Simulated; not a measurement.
# Magnetic state of GdTlTe2 from several starts

Does GdTlTe2 prefer parallel or opposed moments?

Calculated with an electronic-structure code; LDA with U = 6 eV on Gd f; plane-wave spin-polarised DFT, collinear, default PAW files, self-consistent single point.

In doubt: couplings from runs with rigid moments are approximate, which bears on exchange couplings and what follows from them.

## (1) Starting point

Symmetry: R-3m, No. 166, trigonal system. Conventional cell: a = 4.492 Å, b = 4.492 Å, c = 24.386 Å, α = 90.00°, β = 90.00°, γ = 120.00°. Nearest to Gd lie 6 Te at 3.13 Å. Nearest to Tl lie 6 Te at 3.48 Å. Nearest to Te lie 3 Gd at 3.13 Å and 3 Tl at 3.48 Å. Farther neighbours and most contacts between anions are not listed.

Coordinates:

```cif
data_structure
_symmetry_space_group_name_H-M 'P 1'
_symmetry_Int_Tables_number 1
_cell_length_a 8.5324
_cell_length_b 8.5324
_cell_length_c 8.5324
_cell_angle_alpha 30.527
_cell_angle_beta 30.527
_cell_angle_gamma 30.527
_cell_volume 142.07
loop_
_atom_site_label
_atom_site_type_symbol
_atom_site_fract_x
_atom_site_fract_y
_atom_site_fract_z
_atom_site_occupancy
Gd1 Gd 0.00000 0.00000 0.00000 1
Tl2 Tl 0.50000 0.50000 0.50000 1
Te3 Te 0.73841 0.73841 0.73841 1
Te4 Te 0.26159 0.26159 0.26159 1
```

## (2) Run 1 (ferro +)

The density is converged from the given moments; the state reached depends on that start.

All moments start parallel, the simplest order.

input.yaml reads:

```yaml
crystal:
  lattice:
    - [2.2461994078, 1.2968438328, 8.1286502263]
    - [-2.2461994078, 1.2968438328, 8.1286502263]
    - [0.0, -2.5936876655, 8.1286502263]
  atoms:
    - { symbol: Gd, position: [0.0, 0.0, 0.0], spin: 7.0 }
    - { symbol: Tl, position: [0.5, 0.5, 0.5] }
    - { symbol: Te, position: [0.7384081, 0.7384081, 0.7384081] }
    - { symbol: Te, position: [0.2615919, 0.2615919, 0.2615919] }
magnetization:
  spin_polarized: true
kpoints:
  mp_grid: { grid: [8, 8, 8] }
hamiltonian:
  xc: lda
  hubbard:
    sites: [{ species: Gd, l: f, u_eff: 6.0 }]
    projectors: ortho-atomic
scf:
  occupations: { method: fermi_dirac, width: 0.05 }
  lower_state_search: "off"
checkpoint:
  write: ground.run
  compress: false
  write_wavefunctions: false
  write_every: 100000
```

Started as:

```
$ dft run input.yaml --threads 4 --pin off --max-ram 8192MiB --backend cpu --events-out ev --progress --plain --runs-dir out
```

Numbers of over 12 decimals in the logs are rounded to 6 here.

Log:

```text
basis.fft_grid_basis auto: the FFT boxes are laid along the combinations [[1, 0, -1], [0, 1, -1], [0, 0, 1]] of the cell's own vectors, 4.492, 4.492 and 8.532 Å long. The dense box has 32×32×60 points. Along the cell's own vectors, as sized, it would have 60×60×60, 3.52 times as many. Of the 12 symmetry operations that the crystal satisfies within crystal.symmetry.tolerance (time reversal apart; of a slab, those that [...]
Engine: dft, aarch64-unknown-linux-gnu
Pseudopotentials: kind: paw
Pseudopotential: Gd, paw, valence charge 18, recommended cutoff 420 eV (normal), Gd.paw
Pseudopotential: Tl, paw, valence charge 13, recommended cutoff 420 eV (normal), Tl.paw
Pseudopotential: Te, paw, valence charge 16, recommended cutoff 420 eV (normal), Te.paw
Functional definition: SPW92
  exchange = slater_x
  correlation = pw_c
Crystal: 4 atoms, lattice volume = 142.071 Å³
Basis set: ecut = 420 eV, 2799 PW (Γ), FFT grids on a1−a3, a2−a3, a3
Bands: 42, of which v1, the nominal top of the filled ones, is band 32 counted from 1 (31 counted from 0)
Symmetry: 12 space group operations
Space group: R-3m (ITA 166), of the structure as read, at distance tolerance 5.2e-5 Å
Magnetic group: BNS 166.97 (UNI 1327), of the structure as read, at distance tolerance 5.2e-5 Å
k-points: 65 of 512
Non-local potential: Gd, projectors of the file, l = 0: 3, l = 1: 2, l = 2: 2, l = 3: 3
Non-local potential: Tl, projectors of the file, l = 0: 2, l = 1: 2, l = 2: 2, l = 3: 1
Non-local potential: Te, projectors of the file, l = 0: 2, l = 1: 2, l = 2: 2, l = 3: 2
PAW form: soft (Blöchl's): semilocal exchange-correlation on the pseudo side does not see the compensation charge
PAW frozen core: Gd, regenerated for the run's functional, and the local potential with it (the file was generated under x = pbe(κ = 0.804, μ = 0.219515), c = pbe(β = 0.066725))
PAW frozen core: Tl, regenerated for the run's functional, and the local potential with it (the file was generated under x = pbe(κ = 0.804, μ = 0.219515), c = pbe(β = 0.066725))
PAW frozen core: Te, regenerated for the run's functional, and the local potential with it (the file was generated under x = pbe(κ = 0.804, μ = 0.219515), c = pbe(β = 0.066725))
PAW one-centre angular grid: Gd, 590 points (default); XC on 64 Gauss nodes
PAW one-centre angular grid: Tl, 590 points (default); XC on 64 Gauss nodes
PAW one-centre angular grid: Te, 590 points (default); XC on 64 Gauss nodes
Initial density: superposition of atomic densities (chi_scale 0.1, normalization cell, long waves kept (reshape's long-wave potential 0.12 eV rms))
Starting moments: Σ|m| = 7 μB on 1 of 4 sites
Initial wavefunctions: pseudopotential atomic-orbital guess
Functional: x = slater, c = lda
SCF iter   1: F=—  HF=-33930.152600 eV  |F-HF|=—  |Δ(HF+E_count)|=         —  Δρ=1.38e-1 (↑1.21e-1 ↓1.38e-1)  dr2=7.35e0  dr2_m=2.16e1  M=7.056 μB ∫|m|=7.717 μB  β_m=1.00  ethr=3.10e-3  ⟨swp⟩=6.5  Hψ=20511  notcnv=0
preconditioner: auto → Kerker (q_TF=auto, 2.382 Å⁻¹)  [metal: Δε(μ)=0.005 eV  Ē_g=8.410 eV  σ=0.050 eV  W_gap=0.03  n_scr=30 (ndim 8)  ℏωp=18.4 eV  f_vac=0.011  D(μ)=0.94/eV (n_scr^D=2)]
spin=Collinear: Kerker preconditioning applied to the charge; magnetization (m = ρ↑ − ρ↓) channel mixes plain (no charge-response kernel on spin).
SCF iter   2: F=—  HF=-33926.385152 eV  |F-HF|=—  |Δ(HF+E_count)|=    3.77e0  Δρ=1.77e-2 (↑1.17e-2 ↓1.77e-2)  dr2=4.92e0  dr2_m=8.74e-2  M=7.003 μB ∫|m|=7.446 μB  β_m=0.30  ethr=3.10e-3  ⟨swp⟩=2.0  Hψ=11844  notcnv=0  defer=123
SCF iter   3: F=—  HF=-33929.132449 eV  |F-HF|=—  |Δ(HF+E_count)|=    2.75e0  Δρ=1.33e-2 (↑1.33e-2 ↓9.76e-3)  dr2=6.36e-1  dr2_m=1.38e-1  M=7.000 μB ∫|m|=7.356 μB  β_m=1.00  ethr=3.10e-3  ⟨swp⟩=3.6  Hψ=11560  notcnv=0  defer=130
SCF iter   4: F=—  HF=-33930.084862 eV  |F-HF|=—  |Δ(HF+E_count)|=   9.52e-1  Δρ=5.08e-3 (↑5.08e-3 ↓3.43e-3)  dr2=1.51e-1  dr2_m=4.80e-3  M=7.000 μB ∫|m|=7.296 μB  β_m=1.00  ethr=1.01e-3  ⟨swp⟩=3.1  Hψ=8836  notcnv=0  defer=138
SCF iter   5: F=—  HF=-33930.771799 eV  |F-HF|=—  |Δ(HF+E_count)|=   6.87e-1  Δρ=2.05e-3 (↑2.05e-3 ↓1.82e-3)  dr2=2.77e-2  dr2_m=4.61e-4  M=7.000 μB ∫|m|=7.288 μB  β_m=0.30  ethr=2.39e-4  ⟨swp⟩=3.2  Hψ=11089  notcnv=0  defer=138
Mixer restart at iter 5: flushing history
spin-set hold released at iteration 5 (site moments contracting): the magnetisation degrees of freedom join the quasi-Newton model from the next iteration; the mixer history was flushed
SCF iter   6: F=—  HF=-33931.138969 eV  |F-HF|=—  |Δ(HF+E_count)|=   3.67e-1  Δρ=1.66e-3 (↑1.65e-3 ↓1.66e-3)  dr2=2.14e-2  dr2_m=4.97e-4  M=7.000 μB ∫|m|=7.283 μB  β_m=0.65  ethr=4.39e-5  ⟨swp⟩=2.0  Hψ=9853  notcnv=0  defer=138
SCF iter   7: F=—  HF=-33931.508040 eV  |F-HF|=—  |Δ(HF+E_count)|=   3.69e-1  Δρ=1.43e-3 (↑1.43e-3 ↓5.07e-4)  dr2=7.31e-3  dr2_m=6.85e-4  M=7.000 μB ∫|m|=7.271 μB  β_m=0.58  ethr=3.39e-5  ⟨swp⟩=2.6  Hψ=11759  notcnv=0  defer=137
SCF iter   8: F=—  HF=-33931.505633 eV  |F-HF|=—  |Δ(HF+E_count)|=   2.41e-3  Δρ=4.83e-4 (↑4.83e-4 ↓4.83e-4)  dr2=4.63e-3  dr2_m=9.09e-5  M=7.000 μB ∫|m|=7.273 μB  β_m=0.79  ethr=1.16e-5  ⟨swp⟩=2.4  Hψ=10158  notcnv=0  defer=141
SCF iter   9: F=—  HF=-33931.505370 eV  |F-HF|=—  |Δ(HF+E_count)|=   2.63e-4  Δρ=2.71e-4 (↑2.71e-4 ↓2.50e-4)  dr2=2.18e-3  dr2_m=5.79e-6  M=7.000 μB ∫|m|=7.274 μB  β_m=0.89  ethr=7.36e-6  ⟨swp⟩=1.5  Hψ=5782  notcnv=0  defer=144
SCF iter  10: F=—  HF=-33931.505036 eV  |F-HF|=—  |Δ(HF+E_count)|=   3.33e-4  Δρ=7.38e-5 (↑7.38e-5 ↓6.61e-5)  dr2=2.19e-4  dr2_m=6.80e-7  M=7.000 μB ∫|m|=7.274 μB  β_m=0.95  ethr=3.47e-6  ⟨swp⟩=1.9  Hψ=6247  notcnv=0  defer=144
SCF iter  11: F=—  HF=-33931.504995 eV  |F-HF|=—  |Δ(HF+E_count)|=   4.16e-5  Δρ=1.54e-5 (↑1.54e-5 ↓1.54e-5)  dr2=4.27e-6  dr2_m=8.30e-9  M=7.000 μB ∫|m|=7.274 μB  β_m=0.97  ethr=3.48e-7  ⟨swp⟩=2.0  Hψ=6347  notcnv=0  defer=144
SCF iter  12: F=—  HF=-33931.504997 eV  |F-HF|=—  |Δ(HF+E_count)|=   1.92e-6  Δρ=5.32e-6 (↑4.79e-6 ↓5.32e-6)  dr2=2.13e-7  dr2_m=1.88e-9  M=7.000 μB ∫|m|=7.273 μB  β_m=0.99  ethr=6.78e-9  ⟨swp⟩=2.0  Hψ=9413  notcnv=0  defer=144
SCF iter  13: F=-33931.504997 eV  HF=-33931.504997 eV  |F-HF|=2.48e-8  |Δ(HF+E_count)|=   1.47e-8  Δρ=1.85e-6 (↑1.83e-6 ↓1.85e-6)  dr2=2.90e-8  dr2_m=1.13e-10  M=7.000 μB ∫|m|=7.273 μB  ethr=1.59e-10  ⟨swp⟩=3.0  Hψ=13765  notcnv=0
SCF 1 converged in 13 iterations: F = -33931.504997 eV  dr2 = 2.90e-8
  greatest PAW one-centre occupation: 0.999 electrons in one spin orbital (limit 2), on the Te atom at site 3 (counted from 0), in its partial waves of l = 2
SCF converged after 13 iterations
Magnetization: 7.0001 μB (35.0000 up, 28.0000 down)
Absolute magnetization: 7.2738 μB (∫|ρ↑−ρ↓|, with the PAW one-centre terms)
Spin contamination: 0.0158 ħ² per cell (⟨S²⟩ above its minimum at these occupations)
Per-site moments (μB) at R_I (Å): [(7.051438, 1.290532), (-0.012184, 1.434036), (-0.042827, 1.290532), (-0.042827, 1.290532)]
Free energy (F): -33931.504997 eV
Harris-Foulkes:  -33931.504997 eV  (|F-HF|=2.48e-8)
Internal energy: -33931.504823 eV  (E = F + TS)
E sigma→0 (E₀):  -33931.504910 eV
Entropy (-TS):   -0.000174 eV (-0.044 meV/atom)
Fermi energy:    8.668374 eV
--- Per-component energies (eV) ---
  E_band       = -673.199460
  E_kinetic    = 1097.879029
  E_local      = -6337.315603  (includes V_loc(G=0)·N_el)
  E_nonlocal   = 5.632915
  E_hartree    = 3166.604502
  E_xc         = -708.199969
  E_vxc        = -605.413276  (∫ρ·V_xc dr)
  E_hubbard    = 0.122484  (on-site DFT+U / exact-exchange correction)
  E_vhub       = -20.836413  (the Hubbard potential's part of the band-sum identity)
  E_paw        = -25131.952772  (= ΣΔE_a)
  E_vpaw       = -1146.352870  (= ΣTr[D̂ρ^β])
  E_aug_tail   = -0.000390  (compensation charges beyond the density's cutoff)
  E_ewald      = -6026.769813
  E_core_change = 2.494795  (= ΣΔE_core)
  E_smearing   = -0.000174  (= −TS)
  E_closure    = 0.000000  (closes the sum)
  Σ components = -33931.504997   (vs F -33931.504997, Δ=0.00e0)
Occupation matrices written to <dir>
```

Wall time 13 s (4 threads of Arm Neoverse V2, shared host); peak memory 0.96 GiB; 49 s of CPU time.

Site moment by atom:

```
atom  site moment (μB)
 Gd1              7.05
 Tl2             -0.01
 Te3             -0.04
 Te4             -0.04
```

The run ends ferromagnetic, with moments up to 7.05 μB.

## (3) Run 2 (antiferro q=(0,0,1/2) +−)

Wavevectors q are in fractions of the reciprocal vectors of the first cell as typed.

Now an order with opposed moments, at the same cutoff and smearing.

This order needs a doubled cell of 8 atoms.

input.yaml, the sections that differ from step 2:

```yaml
crystal:
  lattice:
    - [2.2461994078, 1.2968438328, 8.1286502263]
    - [-2.2461994078, 1.2968438328, 8.1286502263]
    - [0.0, -5.187375331, 16.2573004526]
  atoms:
    - { symbol: Gd, position: [0.0, 0.0, 0.0], spin: 7.0 }
    - { symbol: Gd, position: [0.0, 0.0, 0.5], spin: -7.0 }
    - { symbol: Tl, position: [0.5, 0.5, 0.25] }
    - { symbol: Tl, position: [0.5, 0.5, 0.75] }
    - { symbol: Te, position: [0.7384081, 0.7384081, 0.36920405] }
    - { symbol: Te, position: [0.7384081, 0.7384081, 0.86920405] }
    - { symbol: Te, position: [0.2615919, 0.2615919, 0.13079595] }
    - { symbol: Te, position: [0.2615919, 0.2615919, 0.63079595] }
kpoints:
  mp_grid: { grid: [8, 8, 4] }
# magnetization, hamiltonian, scf, checkpoint: as in step 2
```

Log:

```text
[...]
Crystal: 8 atoms, lattice volume = 284.142 Å³
Basis set: ecut = 420 eV, 5577 PW (Γ), FFT grids on a1−a2, a2, −a1−a2+a3
Bands: 84, of which v1, the nominal top of the filled ones, is band 63 counted from 1 (62 counted from 0)
Symmetry: 4 space group operations
[...]
k-points: 78 of 256
[...]
Starting moments: Σ|m| = 14 μB on 2 of 8 sites
Starting magnetic order: antiferromagnet; a translation exchanges its spin sublattices: spin-degenerate at every k-point
[...]
SCF iter   1: F=—  HF=-67860.452441 eV  |F-HF|=—  |Δ(HF+E_count)|=         —  Δρ=1.30e-1 (↑1.30e-1 ↓1.30e-1)  dr2=1.49e1  dr2_m=4.33e1  M=0.000 μB ∫|m|=15.313 μB  β_m=1.00  ethr=3.10e-3  ⟨swp⟩=6.0  Hψ=24089  notcnv=0  defer=3
[...]
SCF iter   2: F=—  HF=-67852.690195 eV  |F-HF|=—  |Δ(HF+E_count)|=    7.76e0  Δρ=1.48e-2 (↑1.48e-2 ↓1.48e-2)  dr2=9.86e0  dr2_m=1.65e-1  M=0.000 μB ∫|m|=14.796 μB  β_m=0.30  ethr=3.10e-3  ⟨swp⟩=2.1  Hψ=13877  notcnv=0  defer=247
[...]
spin=Collinear: Resta preconditioning applied to the charge; magnetization (m = ρ↑ − ρ↓) channel mixes plain (no charge-response kernel on spin).
SCF iter   3: F=—  HF=-67858.134826 eV  |F-HF|=—  |Δ(HF+E_count)|=    5.44e0  Δρ=1.12e-2 (↑1.12e-2 ↓1.12e-2)  dr2=9.90e-1  dr2_m=2.60e-1  M=0.000 μB ∫|m|=14.626 μB  β_m=1.00  ethr=3.10e-3  ⟨swp⟩=3.7  Hψ=15425  notcnv=0  defer=221
[...]
SCF iter  13: F=-67863.015133 eV  HF=-67863.015133 eV  |F-HF|=1.57e-9  |Δ(HF+E_count)|=   8.80e-9  Δρ=6.29e-7 (↑6.29e-7 ↓6.29e-7)  dr2=6.43e-9  dr2_m=3.82e-11  M=0.000 μB ∫|m|=14.464 μB  ethr=5.11e-11  ⟨swp⟩=1.0  Hψ=17743  notcnv=0
SCF 1 converged in 13 iterations: F = -67863.015133 eV  dr2 = 6.43e-9
[...]
SCF converged after 13 iterations
an eigenvalue changed by more than its tolerance at an iteration that met the thresholds in force, so the SCF went on 1 time: the last check found none over its tolerance
Magnetization: 0.0000 μB (63.0000 up, 63.0000 down)
Absolute magnetization: 14.4659 μB (∫|ρ↑−ρ↓|, with the PAW one-centre terms)
[...]
Per-site moments (μB) at R_I (Å): [(7.062115, 1.290532), (-7.062115, 1.290532), (-6.341681697344172e-16, 1.434036), (7.566979402016977e-16, 1.434036), (0.013045, 1.290532), (-0.013045, 1.290532), (-0.013045, 1.290532), (0.013045, 1.290532)]
Free energy (F): -67863.015133 eV
[...]
Internal energy: -67863.015030 eV  (E = F + TS)
E sigma→0 (E₀):  -67863.015082 eV
Entropy (-TS):   -0.000103 eV (-0.013 meV/atom)
Fermi energy:    8.720444 eV
[...]
Occupation matrices written to <dir>
```

Wall time 39 s (4 threads); peak memory 2.9 GiB.

Site moment by atom:

```
atom  site moment (μB)
 Gd1              7.06
 Gd2             -7.06
 Tl3              0.00
 Tl4              0.00
 Te5              0.01
 Te6             -0.01
 Te7             -0.01
 Te8              0.01
```

The run ends antiferromagnetic, with moments up to 7.06 μB, 0.642 meV an atom below the first run in free energy.

## (4) Energies of the orders

Lowest of the starts tried; no proof of the ground state. Ranking, by row:

```
             typed order        final state  order kept  energy over the lowest (meV an atom)  energy (meV a magnetic atom)  largest moment (μB)  net moment (μB a cell)  atoms
antiferro q=(0,0,1/2) +-  antiferromagnetic         yes                                     0                             0                7.062                       0      8
                 ferro +      ferromagnetic         yes                                 0.642                          2.57                7.051                       7      4
```

## (5) Outcome

* lowest state found: antiferromagnetic (typed antiferro q=(0,0,1/2) +−)
* largest site moment in that state: 7.06 μB
* net moment a cell in that state: 0 μB
* next state: ferromagnetic, 2.57 meV a magnetic atom higher

What this shows: Of the runs that finished, the antiferromagnetic state from the start «antiferro q=(0,0,1/2) +−» lies lowest, with moments up to 7.06 μB, 2.6 meV a magnetic atom below the next, a ferromagnetic state. The moments on Gd change by no more than 1 % between the orders, so they keep their size. A coupling run on the lowest state with moments reads a negative rotation (-0.32 meV a cell at q = (0.38, -0.38, 0.00) of its cell, a point of a coarse mesh), so another order, collinear or not, may lie lower; for orders in the ranking the self-consistent energies outweigh this reading.

Caveats: Only 2 distinct end states were reached, which is no proof of the ground state: further patterns and wavevectors are not in the ranking. The cell is a computed entry of a database, at its computed volume; whether it is the phase that this substance takes at low temperature was not checked, so the results belong to this structure alone. The program's own search for lower states was off in the run that this rests on. The 4f shell is half filled, so it carries no orbital moment to first order.

[Logs and program files are shortened in this print: banners, set-up blocks, solver, clock and traceback lines can be left out without a mark of their own.]

[Logs are printed without paths, hosts, clocks, repeated set-up lines and the standing remarks that a program may print on its own settings, such as how far it seeks lower states.]

[Hosts, paths, dates, database ids (printed as entryN), source tags and the programs' standing remarks are cut or masked in the printed files.]

[Where a cell is said to come from a database of computed structures, the database is the Materials Project.]
